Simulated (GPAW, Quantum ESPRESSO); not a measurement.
Entries from a set of simulations; values are calculated unless marked as measured.

## O K-edge XANES of SrCrO3 (Pm-3m)

Symmetry: Pm-3m, No. 221, cubic system. Conventional cell: a = 3.893 Å, b = 3.893 Å, c = 3.893 Å, α = 90.00°, β = 90.00°, γ = 90.00°. Nearest to Sr lie 12 O at 2.75 Å. Nearest to Cr lie 6 O at 1.95 Å. Nearest to O lie 2 Cr at 1.95 Å and 4 Sr at 2.75 Å. Farther neighbours and most contacts between anions are not listed.

```
method                                               : X-ray absorption from dipole matrix elements to empty bands, plane-wave PAW LDA+U (and 1 further level or step)
program                                              : GPAW 26.7.0
settings of one run                                  : Hubbard u Cr: 3.7 eV, absorber element O, edge K, core hole XCH, cutoff 500 eV, 4×4×4 k-mesh, smearing width 0.1 eV, collinear spin, charge keyword -1 e, hole distance 5.506 Å, k mesh spectrum 5×5×5, empty bands 83, core width tabulated 0.1559 eV, starting moments 0 0 3 -3 0 0 0 0 0 0 μB
cost                                                 : 4 runs, 8.1 min in all on 4 MPI ranks of Arm Neoverse V1, shared host (the runs of this entry)
notes                                                : The unit cell’s mesh shows no gap over 0.35 eV. That is right for a metallic compound; for a small-gap or correlated insulator it would be the fault of the functional or of the assumed magnetic order, and the hole would be screened too well. The holes are only 5.5 Å apart, so the shape is probably not converged with cell size; no larger cell was run here. The mesh is coarse (0.28 Å⁻¹ between points), so small maxima may be mesh ripples. The structure is a computed Materials Project entry and may be a hypothetical form.
absorber and edge                                    : O K, atom 5 of the ground-state input (counted from 1)
surroundings                                         : 2 Cr at 1.95 Å (linear, site symmetry 4/mmm)
highest intensity below 16 eV                        : 7.0 eV above the zero, height 2.02
photon energy of the zero (spin-polarised hole, raw) : 522.3 eV (LDA puts this hole about 4 eV below PBE, itself good to a few eV)
```

The O K edge of atom 5, with 2 Cr at 1.95 Å (linear, site symmetry 4/mmm), has its highest intensity of the first 16 eV at 7.0 eV above the zero, near 529 eV in photon energy (LDA puts this hole about 4 eV below PBE, itself good to a few eV), 2.0 times the mean level of the first 20 eV (Gaussian full width 0.9 eV up to 4 eV, rising linearly to 3.5 eV at 25 eV). The same cell was also set up in Quantum ESPRESSO; that part failed, was judged unsound or used a data set known to give false states; its runs are listed without their results. 1 further run of this session is left out of this account as redundant.

[Logs are printed without paths, hosts, clocks, repeated set-up lines and the standing remarks that a program may print on its own settings, such as how far it seeks lower states.]

[Hosts, paths, dates, database ids (printed as entryN), source tags and the programs' standing remarks are cut or masked in the printed files.]

[Lists of maxima count a maximum above −3 eV only where it reaches 4 % of the highest in the window and stands out from its surroundings by 2 % of it (1.5 % where it reaches 55 %); shoulders and weaker maxima are passed over, and of the rest the first, up to two pre-edge ones and the few strongest are named.]

[This study's Quantum ESPRESSO runs used version 7.5.]
